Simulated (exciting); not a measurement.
# CuI (Marshite): the I L₃ edge from the Bethe–Salpeter equation, part 3 of 3

Aim: the I L₃ absorption edge of CuI (Marshite) with the electron–hole interaction treated explicitly, and what each term of the kernel does.

exciting sodium; X-ray absorption, core-level Bethe-Salpeter equation, exchange and statically screened direct term, Tamm-Dancoff, all-electron LAPW+lo PBE.

So far. Step 6 (Exchange alone): Maxima (height): 14.3 eV (1.00). The spectrum is that of the independent-particle run within 1 %. Step 7 (Direct term alone): Maxima (height): 3.5 eV (0.81) and 10.0 eV (1.00). The spectrum is that of the singlet run within 1 %.

The database entry behind the starting cell differs from later determinations by our own check (about 0.15 % long (mineral sample)), so it need not match the best structure at ambient conditions.

## 9. Coarser mesh

Changed against the first singlet run: k mesh from 4×4×4 to 2×2×2.

Input file input.xml:

```
<input>
  <title>CuI</title>
  <structure speciespath="." autormt="false" epslat="1.0e-5">
    <crystal>
      <basevect>0.0000000000 5.7287047458 5.7287047458</basevect>
      <basevect>5.7287047458 0.0000000000 5.7287047458</basevect>
      <basevect>5.7287047458 5.7287047458 0.0000000000</basevect>
    </crystal>
    <species speciesfile="I.xml" rmt="2.300">
      <atom coord="0.0000000000 0.0000000000 0.0000000000"/>
    </species>
    <species speciesfile="Cu.xml" rmt="2.300">
      <atom coord="0.7500000000 0.7500000000 0.7500000000"/>
    </species>
  </structure>
  <groundstate do="skip" xctype="GGA_PBE" ngridk="4 4 4" rgkmax="7" gmaxvr="14" nempty="8" swidth="0.001" maxscl="100" epsengy="1e-5"/>
  <xs xstype="BSE" ngridk="2 2 2" ngridq="2 2 2" vkloff="0.097 0.273 0.493" rgkmax="7" nempty="25" gqmax="3" lmaxapwwf="5" lmaxemat="3" broad="0.05659" tevout="true">
    <energywindow intv="163.982 165.599" points="439"/>
    <screening screentype="full" nempty="45"/>
    <BSE xas="true" xasspecies="1" xasatom="1" xasedge="L3" bsetype="singlet" nstlxas="1 21"/>
    <qpointset>
      <qpoint>0 0 0</qpoint>
    </qpointset>
    <plan>
      <doonly task="xsgeneigvec"/>
      <doonly task="writepmatxs"/>
      <doonly task="scrgeneigvec"/>
      <doonly task="scrwritepmat"/>
      <doonly task="screen"/>
      <doonly task="scrcoulint"/>
    </plan>
  </xs>
</input>
```

Input file input.xml for the exchange start (cutoff and plan only):

```
  gqmax="2"
  <plan>
    <doonly task="exccoulint"/>
  </plan>
```

Input file input.xml for the last start (plan only):

```
  <plan>
    <doonly task="bse"/>
  </plan>
```

Launch:

```console
$ OMP_NUM_THREADS=1 mpirun -n 4 exciting
$ OMP_NUM_THREADS=1 mpirun -n 4 exciting
$ OMP_NUM_THREADS=4 exciting
```

Numbers of over 12 decimals in the logs are rounded to 6 here.

The program printed:

```text
| EXCITING SODIUM started for task xsgeneigvec ( 301)                          =
One-shot GS runs for BSE calculations
One-shot GS runs for k+qmt/2 grids
Info(xsgeneigvec): Generating eigenvectors for Q-point      1
Info(xsgeneigvec): Generation of eigenvectors finished
| EXCITING SODIUM started for task writepmatxs ( 320)                          =
Info(writepmatxs): Momentum matrix elements finished
| EXCITING SODIUM started for task scrgeneigvec ( 401)                         =
One-shot GS runs for BSE calculations
One-shot GS runs for k+qmt/2 grids
[...]
Info(setup_bse_block): Setting up RR part of hamiltonian
Info(setup_bse_block): Singlet spin state
Info(bse): Diagonalizing RR Hamiltonian (TDA)
Info(bse): Invoking Lapack routine ZHEEVR
       672 eigen solutions found in the interval:
         i1=       1 i2=     672
Info(bse): Writing excition energies and oscillator strengths to text file.
Info(makespectrum_dist): Making spectrum using formula for coupling with time reversed AR basis.
Info(makespectrum_dist): Using formalism for vanishing momentum transfer.
Info(writederived): Writing quantities derived from the macroscopic dielectric function.
Info(bselauncher): Spectrum finished for iqmt=  1
Info(bselauncher): All done for BSE type singlet
```

Run time: 64 s. Hardware: 4 MPI ranks of Arm Neoverse V1, shared host.

These settings are cheaper. The spectrum differs from the singlet run by 4 % r.m.s. The highest maximum lies at 9.8 eV (0.96), against 10.0 eV (1.00). The first bright state moves from 0.07 to 0.01 eV. The lowest bare transition of this run lies at 1.51 eV, against 0.63. A coarse mesh samples few band energies, and it inflates the long-range part of the attraction.

```csv
E (eV),first run,this run
-11.0,0.03,0.03
-10.0,0.03,0.03
-9.0,0.04,0.04
-8.0,0.04,0.04
-7.0,0.05,0.05
-6.0,0.06,0.06
-5.0,0.07,0.07
-4.0,0.09,0.09
-3.0,0.12,0.13
-2.0,0.18,0.18
-1.0,0.27,0.28
0.0,0.45,0.45
1.0,0.64,0.64
2.0,0.74,0.75
3.0,0.80,0.82
4.0,0.80,0.83
5.0,0.78,0.80
6.0,0.80,0.80
7.0,0.85,0.83
8.0,0.89,0.88
9.0,0.96,0.94
10.0,1.00,0.96
11.0,0.97,0.95
12.0,0.92,0.94
13.0,0.90,0.89
14.0,0.85,0.86
15.0,0.76,0.83
16.0,0.71,0.77
17.0,0.70,0.75
18.0,0.71,0.73
19.0,0.69,0.66
```

## 10. From independent particles to the full kernel

```csv
level,curve passes 0.15 (eV),highest maximum (eV),its height
IP,-0.3,14.3,1.00
RPA,-0.3,14.3,1.00
direct only,-2.4,10.0,1.00
singlet,-2.4,10.0,1.00
```

```csv
E (eV),IP,RPA,direct only,singlet
-11.0,0.02,0.02,0.03,0.03
-10.0,0.02,0.02,0.03,0.03
-9.0,0.03,0.03,0.04,0.04
-8.0,0.03,0.03,0.04,0.04
-7.0,0.03,0.03,0.05,0.05
-6.0,0.04,0.04,0.06,0.06
-5.0,0.05,0.05,0.07,0.07
-4.0,0.05,0.05,0.09,0.09
-3.0,0.07,0.07,0.12,0.12
-2.0,0.09,0.09,0.18,0.18
-1.0,0.12,0.12,0.27,0.27
0.0,0.17,0.17,0.45,0.45
1.0,0.26,0.26,0.64,0.64
2.0,0.39,0.39,0.74,0.74
3.0,0.49,0.49,0.80,0.80
4.0,0.58,0.58,0.80,0.80
5.0,0.63,0.63,0.78,0.78
6.0,0.63,0.63,0.80,0.80
7.0,0.67,0.67,0.85,0.85
8.0,0.71,0.71,0.89,0.89
9.0,0.78,0.78,0.96,0.96
10.0,0.88,0.88,1.00,1.00
11.0,0.97,0.97,0.97,0.97
12.0,0.98,0.98,0.92,0.92
13.0,0.98,0.98,0.90,0.90
14.0,1.00,1.00,0.85,0.85
15.0,0.98,0.98,0.76,0.76
16.0,0.90,0.90,0.71,0.71
17.0,0.87,0.87,0.70,0.70
18.0,0.88,0.88,0.71,0.71
19.0,0.91,0.91,0.69,0.69
```

## 11. What came out

```
absorber and edge   : I L₃, atom 1
surroundings        : 4 Cu at 2.63 Å (tetrahedral, site symmetry -43m)
first bright state  : 0.07 eV from the Kohn–Sham onset, on this mesh
highest maximum     : 10.0 eV
cost of the BSE run : 10 min on 4 MPI ranks of Arm Neoverse V1, shared host; the last task ran on as many threads
```

In words: Is a core exciton bound? Undecided on this mesh: the first bright state (over 5 % of the brightest) lies at 0.07 eV from the Kohn–Sham onset and at -0.56 eV from the lowest bare transition of its own mesh. Changing the cutoff of the screened term (bohr⁻¹) from 3 to 4 alters the spectrum by 3 % r.m.s. Exchange alone changes the independent-particle spectrum by 0.0 % r.m.s. Leaving exchange out of the full kernel changes the spectrum by 0.0 % r.m.s. With 64 k points the binding energies are rough, and fine structure above the first lines is partly noise of the mesh. The kernel cutoff is low for a compact core orbital, so the effect of exchange is a lower bound. The zero comes from the unshifted 4×4×4 ground-state mesh; it is exact only where the band minimum lies on that mesh. The conduction states carry no spin here, so the exchange coupling to the spinor core hole is only partly held. This core level is treated alone, with no coupling to its spin–orbit partner. The Kohn–Sham onset, 4474 eV, is no photon energy (tabulated edge of the element: 4557 eV): the scale needs a rigid shift. Bands and screening come from semilocal DFT, whose small gap overscreens. Vibrations and energy-dependent lifetimes are left out. The structure is a published determination, not relaxed.

[Banner, clock and machine lines of the logs are left out without a mark of their own.]

[Logs are printed without paths, hosts, clocks, repeated set-up lines and the standing remarks that a program may print on its own settings, such as how far it seeks lower states.]

[Hosts, paths, dates, database ids (printed as entryN), source tags and the programs' standing remarks are cut or masked in the printed files.]
